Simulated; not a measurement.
# Magnetic state of CrCl3 from several starts, part 2 of 2

Aim: find out whether CrCl3 carries moments, and which collinear order costs least.

Plane-wave spin-polarised DFT; first run at LDA with U = 3.5 eV on Cr d; each input names its own settings.

So far, largest site moment (μB): step 2 (start 1: ferro ++) 2.82; step 3 (order 2, typed as antiferro +−) 2.78.

**4. Order 3, typed as antiferro q=(0,1/2,1/2) +−+−**

Level of this step: LDA with U = 3.5 eV on Cr d; plane-wave spin-polarised DFT, collinear, default PAW files, self-consistent single point.

Wavevectors q are in fractions of the reciprocal vectors of the first cell as typed.

To compare like with like, the orbital state of the lowest run so far is carried over.

The cell is doubled to 16 atoms to hold this order.

Contents of input.yaml:

```yaml
crystal:
  lattice:
    - [5.9959697142, 0.0, 0.0]
    - [-5.9879078746, 10.3902146432, 0.0]
    - [-3.9460865187, 3.5616071385, 5.9990567184]
  atoms:
    - { symbol: Cr, position: [0.16669417, 0.916635525, 0.99999691], spin: 3.0 }
    - { symbol: Cr, position: [0.16669417, 0.416635525, 0.99999691], spin: -3.0 }
    - { symbol: Cr, position: [0.83330583, 0.083364475, 3.09e-06], spin: 3.0 }
    - { symbol: Cr, position: [0.83330583, 0.583364475, 3.09e-06], spin: -3.0 }
    - { symbol: Cl, position: [0.07390778, 0.82618058, 0.77754879] }
    - { symbol: Cl, position: [0.07390778, 0.32618058, 0.77754879] }
    - { symbol: Cl, position: [0.5703443, 0.351670235, 0.22233403] }
    - { symbol: Cl, position: [0.5703443, 0.851670235, 0.22233403] }
    - { symbol: Cl, position: [0.78631975, 0.005034905, 0.77657974] }
    - { symbol: Cl, position: [0.78631975, 0.505034905, 0.77657974] }
    - { symbol: Cl, position: [0.21368025, 0.994965095, 0.22342026] }
    - { symbol: Cl, position: [0.21368025, 0.494965095, 0.22342026] }
    - { symbol: Cl, position: [0.4296557, 0.648329765, 0.77766597] }
    - { symbol: Cl, position: [0.4296557, 0.148329765, 0.77766597] }
    - { symbol: Cl, position: [0.92609222, 0.17381942, 0.22245121] }
    - { symbol: Cl, position: [0.92609222, 0.67381942, 0.22245121] }
magnetization:
  spin_polarized: true
kpoints:
  mp_grid: { grid: [6, 3, 6] }
hamiltonian:
  xc: lda
  hubbard:
    occupation_matrices:
      a0_more:
        matrix:
          - [0.9875, 0.0003, 0.0007, -0.0003, 0.0005]
          - [0.0003, 0.6167, 0.0008, 0.2606, -0.0004]
          - [0.0007, 0.0008, 0.6175, -0.0002, -0.2607]
          - [-0.0003, 0.2606, -0.0002, 0.8059, 0.0005]
          - [0.0005, -0.0004, -0.2607, 0.0005, 0.8054]
      a0_less:
        matrix:
          - [0.0706, -0.0001, -0.0002, 0.0001, -0.0002]
          - [-0.0001, 0.1841, -0.0002, -0.0764, 0.0002]
          - [-0.0002, -0.0002, 0.1839, 0.0, 0.0765]
          - [0.0001, -0.0764, 0.0, 0.1317, -0.0002]
          - [-0.0002, 0.0002, 0.0765, -0.0002, 0.1319]
      a1_more:
        matrix:
          - [0.9875, 0.0003, 0.0007, -0.0003, 0.0005]
          - [0.0003, 0.6167, 0.0008, 0.2606, -0.0004]
          - [0.0007, 0.0008, 0.6175, -0.0002, -0.2607]
          - [-0.0003, 0.2606, -0.0002, 0.8059, 0.0005]
          - [0.0005, -0.0004, -0.2607, 0.0005, 0.8054]
      a1_less:
        matrix:
          - [0.0706, -0.0001, -0.0002, 0.0001, -0.0002]
          - [-0.0001, 0.1841, -0.0002, -0.0764, 0.0002]
          - [-0.0002, -0.0002, 0.1839, 0.0, 0.0765]
          - [0.0001, -0.0764, 0.0, 0.1317, -0.0002]
          - [-0.0002, 0.0002, 0.0765, -0.0002, 0.1319]
    sites:
      - { site: 0, l: d, u_eff: 3.5, starting_ns: [{ spin: up, occupation_matrix: a0_more }, { spin: down, occupation_matrix: a0_less }] }
      - { site: 1, l: d, u_eff: 3.5, starting_ns: [{ spin: up, occupation_matrix: a0_less }, { spin: down, occupation_matrix: a0_more }] }
      - { site: 2, l: d, u_eff: 3.5, starting_ns: [{ spin: up, occupation_matrix: a1_more }, { spin: down, occupation_matrix: a1_less }] }
      - { site: 3, l: d, u_eff: 3.5, starting_ns: [{ spin: up, occupation_matrix: a1_less }, { spin: down, occupation_matrix: a1_more }] }
    projectors: ortho-atomic
scf:
  occupations: { method: fermi_dirac, width: 0.1 }
  lower_state_search: "off"
checkpoint:
  write: ground.run
  compress: false
  write_wavefunctions: false
  write_every: 100000
```

The run is started by

```bash
$ dft run input.yaml --threads 4 --pin off --max-ram 8192MiB --backend cpu --events-out ev --progress --plain --runs-dir out
```

Numbers of over 12 decimals in the logs are rounded to 6 here.

Output:

```text
[...]
Crystal: 16 atoms, lattice volume = 373.738 Å³
Basis set: ecut = 420 eV, 7295 PW (Γ)
Bands: 92, of which v1, the nominal top of the filled ones, is band 70 counted from 1 (69 counted from 0)
Symmetry: 2 space group operations
[...]
k-points: 56 of 108
[...]
Starting moments: Σ|m| = 12 μB on 4 of 16 sites
[...]
Free energy (F): -25829.030723 eV
[...]
Internal energy: -25829.030662 eV  (E = F + TS)
E sigma→0 (E₀):  -25829.030692 eV
Entropy (-TS):   -0.000061 eV (-0.004 meV/atom)
Fermi energy:    3.755427 eV
[...]
--- Specified on-site occupations, and those of the state reported ---
  electrons in the specified blocks: 18.1408 specified, 18.1396 found
[...]
Occupation matrices written to <dir>
[key lines of the parts left out:]
SCF converged after 15 iterations
Magnetization: 0.0000 μB (70.0000 up, 70.0000 down)
```

Elapsed: 81 s, on 4 threads of Arm Neoverse V2, shared host; peak memory 3.3 GiB; 5.4 min of CPU time.

Site moment by atom:

| atom | site moment (μB) |
| --- | --- |
| Cr1 | 2.80 |
| Cr2 | -2.80 |
| Cr3 | 2.80 |
| Cr4 | -2.80 |
| Cl5 | 0.00 |
| Cl6 | 0.00 |
| Cl7 | 0.06 |
| Cl8 | -0.06 |
| Cl9 | -0.06 |
| Cl10 | 0.06 |
| Cl11 | -0.06 |
| Cl12 | 0.06 |
| Cl13 | 0.06 |
| Cl14 | -0.06 |
| Cl15 | 0.00 |
| Cl16 | 0.00 |

The run ends antiferromagnetic, with moments up to 2.80 μB, 2.46 meV an atom above the first run in free energy.

**5. Start 4: antiferro q=(1/2,1/2,0) +−−+**

The density is converged from the given moments; the state reached depends on that start.

To compare like with like, the orbital state of the lowest run so far is carried over.

The cell is doubled to 16 atoms to hold this order.

This run holds the same structure in another cell (a 5.996 → 11.992 Å, b 11.992 → 6.000 Å, c 8.015 → 6.290 Å, α 50.9 → 107.5°, β 119.5 → 98.7°, γ 120.0 → 60.0°).

Contents of input.yaml:

```yaml
crystal:
  lattice:
    - [11.9919394284, 0.0, 0.0]
    - [3.0020157769, 5.1951073216, 0.0]
    - [-0.9521325814, -1.6335001831, 5.9990567184]
  atoms:
    - { symbol: Cr, position: [0.666713105, 0.83326796, 0.99999691], spin: 3.0 }
    - { symbol: Cr, position: [0.166713105, 0.83326796, 0.99999691], spin: -3.0 }
    - { symbol: Cr, position: [0.333286895, 0.16673204, 3.09e-06], spin: -3.0 }
    - { symbol: Cr, position: [0.833286895, 0.16673204, 3.09e-06], spin: 3.0 }
    - { symbol: Cl, position: [0.821998915, 0.42990995, 0.77754879] }
    - { symbol: Cl, position: [0.321998915, 0.42990995, 0.77754879] }
    - { symbol: Cl, position: [0.8223349, 0.9256745, 0.22233403] }
    - { symbol: Cl, position: [0.3223349, 0.9256745, 0.22233403] }
    - { symbol: Cl, position: [0.9998351, 0.78664955, 0.77657974] }
    - { symbol: Cl, position: [0.4998351, 0.78664955, 0.77657974] }
    - { symbol: Cl, position: [0.0001649, 0.21335045, 0.22342026] }
    - { symbol: Cl, position: [0.5001649, 0.21335045, 0.22342026] }
    - { symbol: Cl, position: [0.1776651, 0.0743255, 0.77766597] }
    - { symbol: Cl, position: [0.6776651, 0.0743255, 0.77766597] }
    - { symbol: Cl, position: [0.178001085, 0.57009005, 0.22245121] }
    - { symbol: Cl, position: [0.678001085, 0.57009005, 0.22245121] }
magnetization:
  spin_polarized: true
kpoints:
  mp_grid: { grid: [3, 6, 6] }
hamiltonian:
  xc: lda
  hubbard:
    occupation_matrices:
      a0_more:
        matrix:
          - [0.9875, 0.0003, 0.0007, -0.0003, 0.0005]
          - [0.0003, 0.6167, 0.0008, 0.2606, -0.0004]
          - [0.0007, 0.0008, 0.6175, -0.0002, -0.2607]
          - [-0.0003, 0.2606, -0.0002, 0.8059, 0.0005]
          - [0.0005, -0.0004, -0.2607, 0.0005, 0.8054]
      a0_less:
        matrix:
          - [0.0706, -0.0001, -0.0002, 0.0001, -0.0002]
          - [-0.0001, 0.1841, -0.0002, -0.0764, 0.0002]
          - [-0.0002, -0.0002, 0.1839, 0.0, 0.0765]
          - [0.0001, -0.0764, 0.0, 0.1317, -0.0002]
          - [-0.0002, 0.0002, 0.0765, -0.0002, 0.1319]
      a1_more:
        matrix:
          - [0.9875, 0.0003, 0.0007, -0.0003, 0.0005]
          - [0.0003, 0.6167, 0.0008, 0.2606, -0.0004]
          - [0.0007, 0.0008, 0.6175, -0.0002, -0.2607]
          - [-0.0003, 0.2606, -0.0002, 0.8059, 0.0005]
          - [0.0005, -0.0004, -0.2607, 0.0005, 0.8054]
      a1_less:
        matrix:
          - [0.0706, -0.0001, -0.0002, 0.0001, -0.0002]
          - [-0.0001, 0.1841, -0.0002, -0.0764, 0.0002]
          - [-0.0002, -0.0002, 0.1839, 0.0, 0.0765]
          - [0.0001, -0.0764, 0.0, 0.1317, -0.0002]
          - [-0.0002, 0.0002, 0.0765, -0.0002, 0.1319]
    sites:
      - { site: 0, l: d, u_eff: 3.5, starting_ns: [{ spin: up, occupation_matrix: a0_more }, { spin: down, occupation_matrix: a0_less }] }
      - { site: 1, l: d, u_eff: 3.5, starting_ns: [{ spin: up, occupation_matrix: a0_less }, { spin: down, occupation_matrix: a0_more }] }
      - { site: 2, l: d, u_eff: 3.5, starting_ns: [{ spin: up, occupation_matrix: a1_less }, { spin: down, occupation_matrix: a1_more }] }
      - { site: 3, l: d, u_eff: 3.5, starting_ns: [{ spin: up, occupation_matrix: a1_more }, { spin: down, occupation_matrix: a1_less }] }
    projectors: ortho-atomic
scf:
  occupations: { method: fermi_dirac, width: 0.1 }
  lower_state_search: "off"
checkpoint:
  write: ground.run
  compress: false
  write_wavefunctions: false
  write_every: 100000
```

Output:

```text
[...]
Crystal: 16 atoms, lattice volume = 373.738 Å³
Basis set: ecut = 420 eV, 7295 PW (Γ)
Bands: 92, of which v1, the nominal top of the filled ones, is band 70 counted from 1 (69 counted from 0)
Symmetry: 2 space group operations
[...]
k-points: 56 of 108
[...]
Starting moments: Σ|m| = 12 μB on 4 of 16 sites
[...]
Free energy (F): -25829.031675 eV
[...]
Internal energy: -25829.031612 eV  (E = F + TS)
E sigma→0 (E₀):  -25829.031644 eV
Entropy (-TS):   -0.000063 eV (-0.004 meV/atom)
Fermi energy:    3.762231 eV
[...]
--- Specified on-site occupations, and those of the state reported ---
  electrons in the specified blocks: 18.1408 specified, 18.1399 found
[...]
Occupation matrices written to <dir>
[key lines of the parts left out:]
SCF converged after 15 iterations
Magnetization: -0.0000 μB (70.0000 up, 70.0000 down)
```

It took 92 s on 4 threads; peak memory 3.3 GiB.

The run ends antiferromagnetic, with moments up to 2.80 μB, 2.40 meV an atom above the first run in free energy.

**6. Ranking**

Lowest of the starts tried; no proof of the ground state. Ranking, by row:

| typed order | final state | order kept | energy over the lowest (meV an atom) | energy (meV a magnetic atom) | largest moment (μB) | net moment (μB a cell) | atoms |
| --- | --- | --- | --- | --- | --- | --- | --- |
| ferro ++ | ferromagnetic | yes | 0 | 0 | 2.815 | 6 | 8 |
| antiferro q=(1/2,1/2,0) +--+ | antiferromagnetic | yes | 2.4 | 9.599 | 2.802 | 0 | 16 |
| antiferro q=(0,1/2,1/2) +-+- | antiferromagnetic | yes | 2.459 | 9.837 | 2.801 | 0 | 16 |
| antiferro +- | antiferromagnetic | yes | 5.869 | 23.48 | 2.783 | 0 | 8 |

**7. Do the couplings give these energies?**

Couplings from a run on the lowest state (constrained moments), the nearest shells, then any above a tenth of the largest J:

| pair | distance (Å) | mean J (meV) | range within the shell (meV) |
| --- | --- | --- | --- |
| Cr–Cr | 3.46 | 4.18 | 0.049 |
| Cr–Cr | 6.00 | 0.243 | 0.0082 |
| Cr–Cr | 6.29 | 0.0362 | 0 |
| Cr–Cr | 6.34 | 0.0290 | 0 |
| Cr–Cr | 6.92 | -0.0622 | 0 |
| Cr–Cr | 7.18 | -0.0370 | 0 |
| Cr–Cr | 7.27 | -0.0285 | 0 |
| Cr–Cr | 7.93 | 0.0213 | 0 |

With E = −Σ J e·e over ordered pairs, summed pair by pair out to 11.76 Å, the orders cost (meV a magnetic atom):

| typed order | self-consistent | from the couplings |
| --- | --- | --- |
| ferro ++ | 0.0 | 0.0 |
| antiferro q=(1/2,1/2,0) +--+ | 9.6 | 9.8 |
| antiferro q=(0,1/2,1/2) +-+- | 9.8 | 10.0 |
| antiferro +- | 23.5 | 24.7 |

**8. What came out**

```
lowest state found                : ferromagnetic (typed ferro ++)
largest site moment in that state : 2.82 μB
net moment a cell in that state   : 6 μB
next state                        : antiferromagnetic, 9.60 meV a magnetic atom higher
```

**Reading.** Of the runs that finished, the ferromagnetic state from the start «ferro ++» lies lowest, with moments up to 2.82 μB, 9.6 meV a magnetic atom below the next, an antiferromagnetic state. The moments on Cr change by no more than 2 % between the orders, so they keep their size. The couplings rank the orders as the self-consistent runs do; the largest miss is 1.26 meV, on an order at 23.5 meV.

**Limits.** Only 4 distinct end states were reached, which is no proof of the ground state: further patterns and wavevectors are not in the ranking. The cell is a computed entry of a database, at its computed volume; whether it is the phase that this substance takes at low temperature was not checked, so the results belong to this structure alone.

[Logs and program files are shortened in this print: banners, set-up blocks, solver, clock and traceback lines can be left out without a mark of their own.]

[Logs are printed without paths, hosts, clocks, repeated set-up lines and the standing remarks that a program may print on its own settings, such as how far it seeks lower states.]

[Hosts, paths, dates, database ids (printed as entryN), source tags and the programs' standing remarks are cut or masked in the printed files.]

[Where a cell is said to come from a database of computed structures, the database is the Materials Project.]
